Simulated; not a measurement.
## Tc of CeSi2Ru2 (I4/mmm) from its phonons

Aim: the phonon-mediated transition temperature of CeSi2Ru2 (I4/mmm) at ambient pressure, over a range of μ*. The cell shown first is a relaxed one, from steps not shown here.

Calculated with an electronic-structure code; DFT PBEsol, scalar-relativistic, plane waves, PAW, the trivalent lanthanide norm-conserving with 4f in the core; PAW set nc+soft_1.

## 1. The cell after earlier relaxation steps

The structure is tetragonal, space group I4/mmm (No. 139). Conventional cell: a = 4.191 Å, b = 4.191 Å, c = 9.873 Å, α = 90.00°, β = 90.00°, γ = 90.00°. Nearest to Ce lie 8 Ru at 3.24 Å and 10 Si at 3.26 to 3.58 Å. Si has 4 Ru at 2.37 Å and 1 Si at 2.72 Å and 5 Ce at 3.26 to 3.58 Å nearest. Nearest to Ru lie 4 Si at 2.37 Å and 4 Ru at 2.96 Å and 4 Ce at 3.24 Å. Farther neighbours are not listed.

## 2. Resistivity: q 2×2×2, k 8×8×8, scattering 12×12×12

The run that gives the couplings also evaluates McMillan's and Allen and Dynes's formulas and, where asked, the Eliashberg equations, over a range of μ*.

Contents of input.yaml:

```yaml
crystal:
  lattice:
    - [-2.0953050484, 2.0953050484, 4.9365830644]
    - [2.0953050484, -2.0953050484, 4.9365830644]
    - [2.0953050484, 2.0953050484, -4.9365830644]
  atoms:
    - { symbol: Ce, position: [0.0, 0.0, 0.0] }
    - { symbol: Si, position: [0.3622986213, 0.3622986213, 0.0] }
    - { symbol: Si, position: [0.6377013787, 0.6377013787, 0.0] }
    - { symbol: Ru, position: [0.75, 0.25, 0.5] }
    - { symbol: Ru, position: [0.25, 0.75, 0.5] }
kpoints:
  mp_grid: { grid: [8, 8, 8] }
hamiltonian:
  xc: pbesol
  pseudopotentials:
    kind: paw
    paw:
      Ce: "pseudopotentials/pbe/nc/lanthanide_3plus/Ce.nc.paw"
      folder: soft_1
    xc_functional: pbe
scf:
  occupations: { method: methfessel_paxton, width: 0.2 }
output:
  eigenvalues: true
phonons:
  method: dfpt
  qmesh: [2, 2, 2]
  temperatures: { t_max: 1000, t_step: 50 }
  qpath:
    path:
      - [[0.0, 0.0, 0.0], [0.0, 0.0, 0.5], [0.25, 0.25, 0.25], [0.0, 0.5, 0.0], [0.0, 0.0, 0.0], [0.5, 0.5, -0.5], [0.29503826, 0.70496174, -0.29503826]]
      - [[-0.29503826, 0.29503826, 0.29503826], [0.0, 0.0, 0.0]]
      - [[0.0, 0.0, 0.5], [-0.09007653, 0.09007653, 0.5]]
      - [[0.5, 0.5, -0.09007653], [0.5, 0.5, -0.5]]
    npoints: 10
  electrical_resistivity:
    mesh: [12, 12, 12]
    temperatures: [20.0, 50.0, 80.0, 100.0, 150.0, 200.0, 273.0, 300.0, 400.0, 500.0, 600.0, 800.0]
  superconductivity: { mesh: [12, 12, 12] }
```

Run with:

```
$ dft run input.yaml --threads 8 --pin off --max-ram 20480MiB --backend cpu --events-out ev --progress --plain --runs-dir out
```

Numbers of over 12 decimals in the logs are rounded to 6 here.

The program printed:

```text
Ce: read from a norm-conserving record beside PAW files; such a site has no one-centre terms, and under a hybrid no exact exchange with its core (scaled_semilocal), whatever hamiltonian.pseudopotentials.frozen_core_exchange says
Engine: dft, aarch64-unknown-linux-gnu
Pseudopotentials: kind: paw
Pseudopotential: Ce, nc, valence charge 11, recommended cutoff 653.07327 eV (normal), <dir>
Pseudopotential: Si, paw, valence charge 4, recommended cutoff 420 eV (normal), soft_1/Si.paw
Pseudopotential: Ru, paw, valence charge 16, recommended cutoff 420 eV (normal), soft_1/Ru.paw
Functional definition: PBEsol
  exchange = pbesol_x
  correlation = pbesol_c
Crystal: 5 atoms, lattice volume = 86.692 Å³
Basis set: ecut = 653.07327 eV, 3309 PW (Γ), exchange–correlation on 96×96×96 points (8 copies of the dense FFT grid, shifted against one another)
Bands: 31, of which v1, the nominal top of the filled ones, is band 26 counted from 1 (25 counted from 0)
Symmetry: 16 space group operations
k-points: 59 of 512
Non-local potential: Ce, projectors of the file, l = 0: 2, l = 1: 2, l = 2: 2, l = 3: 1
Non-local potential: Si, projectors of the file, l = 0: 2, l = 1: 2, l = 2: 1
Non-local potential: Ru, projectors of the file, l = 0: 3, l = 1: 2, l = 2: 2, l = 3: 1
PAW form: soft (Blöchl's): semilocal exchange-correlation on the pseudo side does not see the compensation charge
PAW frozen core: Si, regenerated for the run's functional, and the local potential with it (the file was generated under x = pbe(κ = 0.804, μ = 0.219515), c = pbe(β = 0.066725))
PAW frozen core: Ru, regenerated for the run's functional, and the local potential with it (the file was generated under x = pbe(κ = 0.804, μ = 0.219515), c = pbe(β = 0.066725))
PAW one-centre angular grid: Si, 110 points (default); XC on 64 Gauss nodes
PAW one-centre angular grid: Ru, 590 points (default); XC on 64 Gauss nodes
Initial density: superposition of atomic densities (chi_scale 0.1, normalization cell, long waves kept (reshape's long-wave potential 0.00 eV rms))
Initial wavefunctions: pseudopotential atomic-orbital guess
Functional: x = pbesol(κ = 0.804, μ = 0.123457), c = pbesol(β = 0.046)
SCF iter   1: F=—  HF=-13857.839804 eV  |F-HF|=—  |Δ(HF+E_count)|=         —  Δρ=1.71e-1  dr2=4.70e1  ethr=3.10e-3  ⟨swp⟩=5.5  Hψ=7273  notcnv=0
preconditioner: auto → Kerker (q_TF=auto, 2.497 Å⁻¹)  [metal: Δε(μ)=0.009 eV  Ē_g=8.395 eV  σ=0.200 eV  W_gap=0.04  n_scr=30 (ndim 8)  ℏωp=22.9 eV  f_vac=0.000  D(μ)=4.17/eV (n_scr^D=32)]
SCF iter   2: F=—  HF=-13851.542991 eV  |F-HF|=—  |Δ(HF+E_count)|=    6.30e0  S|Δr|=    0.00e0  Δρ=5.36e-2  dr2=4.09e0  ethr=3.10e-3  ⟨swp⟩=3.2  Hψ=4391  notcnv=0  defer=6
SCF iter   3: F=—  HF=-13850.988179 eV  |F-HF|=—  |Δ(HF+E_count)|=   5.55e-1  S|Δr|=    0.00e0  Δρ=1.13e-2  dr2=5.41e-2  ethr=3.10e-3  ⟨swp⟩=2.4  Hψ=3106  notcnv=0  defer=15
SCF iter   4: F=—  HF=-13850.989912 eV  |F-HF|=—  |Δ(HF+E_count)|=   1.73e-3  S|Δr|=    0.00e0  Δρ=2.47e-3  dr2=4.87e-3  ethr=1.06e-4  ⟨swp⟩=2.2  Hψ=3380  notcnv=0  defer=15
SCF iter   5: F=—  HF=-13850.988764 eV  |F-HF|=—  |Δ(HF+E_count)|=   1.15e-3  S|Δr|=    0.00e0  Δρ=5.84e-4  dr2=3.10e-4  ethr=9.54e-6  ⟨swp⟩=2.0  Hψ=2434  notcnv=0  defer=15
SCF iter   6: F=—  HF=-13850.988704 eV  |F-HF|=—  |Δ(HF+E_count)|=   6.05e-5  S|Δr|=    0.00e0  Δρ=1.13e-4  dr2=1.63e-5  ethr=6.07e-7  ⟨swp⟩=2.6  Hψ=2534  notcnv=0  defer=15
SCF iter   7: F=—  HF=-13850.988701 eV  |F-HF|=—  |Δ(HF+E_count)|=   2.99e-6  S|Δr|=    0.00e0  Δρ=2.59e-5  dr2=1.28e-6  ethr=3.21e-8  ⟨swp⟩=2.7  Hψ=2812  notcnv=0  defer=15
SCF iter   8: F=—  HF=-13850.988600 eV  |F-HF|=—  |Δ(HF+E_count)|=   1.01e-4  S|Δr|=    0.00e0  Δρ=5.98e-6  dr2=4.55e-8  ethr=2.51e-9  ⟨swp⟩=2.3  Hψ=2520  notcnv=0  defer=15
SCF iter   9: F=—  HF=-13850.988600 eV  |F-HF|=—  |Δ(HF+E_count)|=   1.35e-8  S|Δr|=    0.00e0  Δρ=1.26e-6  dr2=2.07e-9  ethr=8.93e-11  ⟨swp⟩=2.0  Hψ=2678  notcnv=0  defer=15
SCF iter  10: F=—  HF=-13850.988600 eV  |F-HF|=—  |Δ(HF+E_count)|=  4.33e-10  S|Δr|=    0.00e0  Δρ=2.42e-7  dr2=7.25e-11  ethr=4.07e-12  ⟨swp⟩=2.2  Hψ=2665  notcnv=0  defer=15
[...]
SCF 1 converged in 11 iterations: F = -13850.988600 eV  dr2 = 2.35e-12
  greatest PAW one-centre occupation: 1.000 electrons in one spin orbital (limit 2), on the Ru atom at site 4 (counted from 0), in its partial waves of l = 0
phonons: the bands overlap, so this run is a metal and interpolates without the dipole-dipole term. If the crystal is really an insulator or semiconductor, its LO-TO splitting is missing
NSCF: frozen V_eff on 59 k-points
NSCF: frozen V_eff on 95 k-points
DFPT response loops at q = (0, 0, 0) (fractional): preconditioner auto → Kerker (q_TF=auto, 2.497 Å⁻¹) (partly filled bands, converged f_vac=0.000); β = 1.00, the filter's whole step (`scf.mixing.beta` (0.50) is not read by the response loops under this deck's `scf.mixing.preconditioner`; to damp them name `kerker` or `kerker_dos`, under which they read `scf.mixing.beta`, and type it under 1.00, their step now; both keys bind the ground state too); Broyden in place of MSR1
NSCF: frozen V_eff on 300 k-points
DFPT response loops at q = (0, 0, -0.5) (fractional): mixed as the last ones told, above
NSCF: frozen V_eff on 300 k-points
DFPT response loops at q = (0, -0.5, 0) (fractional): mixed as the last ones told, above
NSCF: frozen V_eff on 190 k-points
DFPT response loops at q = (-0.5, -0.5, -0.5) (fractional): mixed as the last ones told, above
[...]
SCF iter   2: F=—  HF=-13851.542991 eV  |F-HF|=—  |Δ(HF+E_count)|=    6.30e0  S|Δr|=    0.00e0  Δρ=5.36e-2  dr2=4.09e0  ethr=3.10e-3  ⟨swp⟩=3.2  Hψ=4391  notcnv=0  defer=6
SCF iter   3: F=—  HF=-13850.988179 eV  |F-HF|=—  |Δ(HF+E_count)|=   5.55e-1  S|Δr|=    0.00e0  Δρ=1.13e-2  dr2=5.41e-2  ethr=3.10e-3  ⟨swp⟩=2.4  Hψ=3106  notcnv=0  defer=15
SCF iter   4: F=—  HF=-13850.989912 eV  |F-HF|=—  |Δ(HF+E_count)|=   1.73e-3  S|Δr|=    0.00e0  Δρ=2.47e-3  dr2=4.87e-3  ethr=1.06e-4  ⟨swp⟩=2.2  Hψ=3380  notcnv=0  defer=15
SCF iter   5: F=—  HF=-13850.988764 eV  |F-HF|=—  |Δ(HF+E_count)|=   1.15e-3  S|Δr|=    0.00e0  Δρ=5.84e-4  dr2=3.10e-4  ethr=9.54e-6  ⟨swp⟩=2.0  Hψ=2434  notcnv=0  defer=15
SCF iter   6: F=—  HF=-13850.988704 eV  |F-HF|=—  |Δ(HF+E_count)|=   6.05e-5  S|Δr|=    0.00e0  Δρ=1.13e-4  dr2=1.63e-5  ethr=6.07e-7  ⟨swp⟩=2.6  Hψ=2534  notcnv=0  defer=15
SCF iter   7: F=—  HF=-13850.988701 eV  |F-HF|=—  |Δ(HF+E_count)|=   2.99e-6  S|Δr|=    0.00e0  Δρ=2.59e-5  dr2=1.28e-6  ethr=3.21e-8  ⟨swp⟩=2.7  Hψ=2812  notcnv=0  defer=15
[...]
800.00      4.7074e1              no      5.8306e1      5.8306e1      2.4609e1        4.7822e1          4.7476e1
  mean free path at 20 K (of a tensor a third of its trace): 17930 nm by what each carries, 13690 by the Fermi surface alone
  Hall coefficient in a weak field at 20 K (a third of the trace): 3.872e-10 m³/C (as a tensor it moves by 18.9 % between the two finest meshes); by each state's relaxation time: 3.634e-10 m³/C; by a constant relaxation time: 3.061e-10 m³/C
  mean free path at 50 K (of a tensor a third of its trace): 299 nm by what each carries, 243 by the Fermi surface alone
  Hall coefficient in a weak field at 50 K (a third of the trace): 3.300e-10 m³/C (as a tensor it moves by 13.7 % between the two finest meshes); by each state's relaxation time: 3.010e-10 m³/C; by a constant relaxation time: 3.061e-10 m³/C
  mean free path at 80 K (of a tensor a third of its trace): 81.9 nm by what each carries, 71.0 by the Fermi surface alone
  Hall coefficient in a weak field at 80 K (a third of the trace): 2.814e-10 m³/C (as a tensor it moves by 22.4 % between the two finest meshes); by each state's relaxation time: 2.541e-10 m³/C; by a constant relaxation time: 3.067e-10 m³/C
  mean free path at 100 K (of a tensor a third of its trace): 51.4 nm by what each carries, 45.6 by the Fermi surface alone
  Hall coefficient in a weak field at 100 K (a third of the trace): 2.692e-10 m³/C (as a tensor it moves by 24.7 % between the two finest meshes); by each state's relaxation time: 2.433e-10 m³/C; by a constant relaxation time: 3.070e-10 m³/C
  mean free path at 150 K (of a tensor a third of its trace): 25.7 nm by what each carries, 23.4 by the Fermi surface alone
  Hall coefficient in a weak field at 150 K (a third of the trace): 2.612e-10 m³/C (as a tensor it moves by 25.1 % between the two finest meshes); by each state's relaxation time: 2.350e-10 m³/C; by a constant relaxation time: 3.075e-10 m³/C
  mean free path at 200 K (of a tensor a third of its trace): 17.1 nm by what each carries, 15.7 by the Fermi surface alone
  Hall coefficient in a weak field at 200 K (a third of the trace): 2.612e-10 m³/C (as a tensor it moves by 23.8 % between the two finest meshes); by each state's relaxation time: 2.338e-10 m³/C; by a constant relaxation time: 3.078e-10 m³/C
  mean free path at 273 K (of a tensor a third of its trace): 11.6 nm by what each carries, 10.7 by the Fermi surface alone
  Hall coefficient in a weak field at 273 K (a third of the trace): 2.642e-10 m³/C (as a tensor it moves by 21.5 % between the two finest meshes); by each state's relaxation time: 2.355e-10 m³/C; by a constant relaxation time: 3.082e-10 m³/C
  mean free path at 300 K (of a tensor a third of its trace): 10.4 nm by what each carries, 9.61 by the Fermi surface alone
  Hall coefficient in a weak field at 300 K (a third of the trace): 2.655e-10 m³/C (as a tensor it moves by 20.3 % between the two finest meshes); by each state's relaxation time: 2.365e-10 m³/C; by a constant relaxation time: 3.083e-10 m³/C
  mean free path at 400 K (of a tensor a third of its trace): 7.55 nm by what each carries, 6.99 by the Fermi surface alone
  Hall coefficient in a weak field at 400 K (a third of the trace): 2.703e-10 m³/C (as a tensor it moves by 17.7 % between the two finest meshes); by each state's relaxation time: 2.406e-10 m³/C; by a constant relaxation time: 3.086e-10 m³/C
  mean free path at 500 K (of a tensor a third of its trace): 5.95 nm by what each carries, 5.51 by the Fermi surface alone
  Hall coefficient in a weak field at 500 K (a third of the trace): 2.743e-10 m³/C (as a tensor it moves by 15.5 % between the two finest meshes); by each state's relaxation time: 2.444e-10 m³/C; by a constant relaxation time: 3.086e-10 m³/C
  mean free path at 600 K (of a tensor a third of its trace): 4.91 nm by what each carries, 4.55 by the Fermi surface alone
  Hall coefficient in a weak field at 600 K (a third of the trace): 2.773e-10 m³/C (as a tensor it moves by 13.5 % between the two finest meshes); by each state's relaxation time: 2.474e-10 m³/C; by a constant relaxation time: 3.081e-10 m³/C
  mean free path at 800 K (of a tensor a third of its trace): 3.63 nm by what each carries, 3.36 by the Fermi surface alone
  Hall coefficient in a weak field at 800 K (a third of the trace): 2.803e-10 m³/C (as a tensor it moves by 10.7 % between the two finest meshes); by each state's relaxation time: 2.507e-10 m³/C; by a constant relaxation time: 3.058e-10 m³/C
  the resistivity times a path that all electrons share, by the Fermi surface of the deck's mesh alone (a third of the trace): 1.557e-15 Ω·m²
  not converged in the mesh (λ; λ_tr; the resistivity at 20 K by 11.11 %; the resistivity at 50 K by 9.28 %; the resistivity at 80 K by 7.96 %; the resistivity at 100 K by 7.14 %; the resistivity at 150 K by 6.41 %; the resistivity at 200 K by 6.28 %; the resistivity at 273 K by 6.39 %; the resistivity at 300 K by 6.68 %; the resistivity at 400 K by 7.04 %; the resistivity at 500 K by 7.52 %; the resistivity at 600 K [...]
  vibrations of 8 cells: unjudged by the run; compare a larger repeat
  the changes of the potential over all sites missed a rigid shift's by 0.00 % (the site terms' by 0.04 %)
  at the force constants' own smearing the fine mesh and the k-points of their solves give squared frequencies that differ by 3.3 % of the larger at the most, at (-0.5, -0.5, -0.5)
--- Superconductivity: potentials and phonons of a 2×2×2 supercell ---
           mesh         λ    ħω_log (meV)  μ* declared at (meV)
       12×12×12    0.2685          20.265               26.271
          6×6×6    0.2467          20.131               26.001
          3×3×3    0.2665          20.182               25.719
  λ by the species' shares of the modes' patterns: Ce 0.0767, Si 0.0745, Ru 0.1172
  with the Fermi level up to 49.3 meV (the hardest mode) off, states and modes as they are: density of states 1.0681 to 1.3875 /eV of one spin and cell, λ 0.2531 to 0.3014
  transition temperature on the deck's mesh (K), isotropic and anisotropic, restricted to the Fermi surface (FSR) and over the full bandwidth (FBW), and the last with the density of states resolved in a narrower window:
        μ*   McMillan   Allen–Dynes      iso. FSR      iso. FBW    aniso. FSR    aniso. FBW  narrow window
      0.08      0.105         0.106    none_found    none_found         0.108         0.108          0.108
      0.10      0.033         0.033    none_found    none_found    none_found    none_found     none_found
      0.12      0.007         0.007    none_found    none_found    none_found    none_found     none_found
      0.13      0.002         0.002    none_found    none_found    none_found    none_found     none_found
      0.14      0.001         0.001    none_found    none_found    none_found    none_found     none_found
      0.16      0.000         0.000    none_found    none_found    none_found    none_found     none_found
      0.20      0.000         0.000    none_found    none_found    none_found    none_found     none_found
  none_found: no transition down to 0.1 K
  isotope coefficients −∂ln Tc/∂ln M under μ* = 0.13, the force constants as they are, of the isotropic transitions restricted to the Fermi surface and over the full bandwidth: Ce - and -, Si - and -, Ru - and -
  not converged in the mesh (λ): between neighbouring meshes, the two finest first, λ moves by 8.11 % and 8.02 % and the anisotropic transition temperature over the full bandwidth at μ* = 0.13 by nothing (neither mesh has one) and nothing (neither mesh has one); converged means that the two finest part by at most 2.00 % and 5.00 %
  vibrations of 8 cells: unjudged by the run; compare a larger repeat
  the changes of the potential over all sites missed a rigid shift's by 0.00 % (the site terms' by 0.04 %)
  at the force constants' own smearing the fine mesh and the k-points of their solves give squared frequencies that differ by 3.3 % of the larger at the most, at (-0.5, -0.5, -0.5)
[key lines of the parts left out:]
SCF converged after 11 iterations
Free energy (F): -13850.988600 eV
Fermi energy:    14.890340 eV
```

Elapsed: 16 min, on 8 threads of Arm Neoverse N1, shared host; peak memory 4.3 GiB.

The files freeze the 4f shell of Ce into the core, so its moment is left out.

This step gave:

| Property | Result |
| --- | --- |
| volume per atom | 17.34 Å³/atom |
| metallic on mesh | yes |
| gap on the k-mesh | 0 eV |
| zero point energy | 0.2168 eV/cell |
| share of imaginary modes in the plain interpolation between solved wavevectors | 0 |
| highest frequency, solved or plainly interpolated | 398.1 cm⁻¹ |
| Debye temperature (second moment) | 482 K |
| resistivity at 300 K | 16.54 μΩ cm, mean of the axes |
| coupling constant λ | 0.2685 |
| density of states at the Fermi level | 1.138 states/eV a spin and cell |
| log mean phonon energy ħω_log | 20.26 meV |
| transport coupling constant λ_tr | 0.2789, 0.2789, 0.2838 (xx, yy, zz) |
| Drude plasma energy | 3.849, 3.849, 6.032 eV (xx, yy, zz) |
| resistivity times mean free path | 18.93, 18.93, 8.855 × 10⁻¹⁶ Ω m² (xx, yy, zz) |
| second-moment phonon energy ħω₂ | 26.27 meV |

An empty cell: under 1 mK by a formula, or no transition down to the floor of the Eliashberg search. Transition temperatures:

```
  μ*  McMillan Tc (K)  Allen–Dynes Tc (K)  anisotropic Fermi-surface Tc (K)  anisotropic full bandwidth Tc (K)  anisotropic narrow window Tc (K)
0.08            0.105               0.106                             0.108                              0.108                             0.108
 0.1            0.033              0.0333                                 -                                  -                                 -
0.12          0.00681             0.00686                                 -                                  -                                 -
0.13          0.00244             0.00246                                 -                                  -                                 -
0.14                -                   -                                 -                                  -                                 -
0.16                -                   -                                 -                                  -                                 -
 0.2                -                   -                                 -                                  -                                 -
```

(Part 1 of 2 ends here.)

[Logs are printed without paths, hosts, clocks, repeated set-up lines and the standing remarks that a program may print on its own settings, such as how far it seeks lower states.]

[Hosts, paths, dates, database ids (printed as entryN), source tags and the programs' standing remarks are cut or masked in the printed files.]
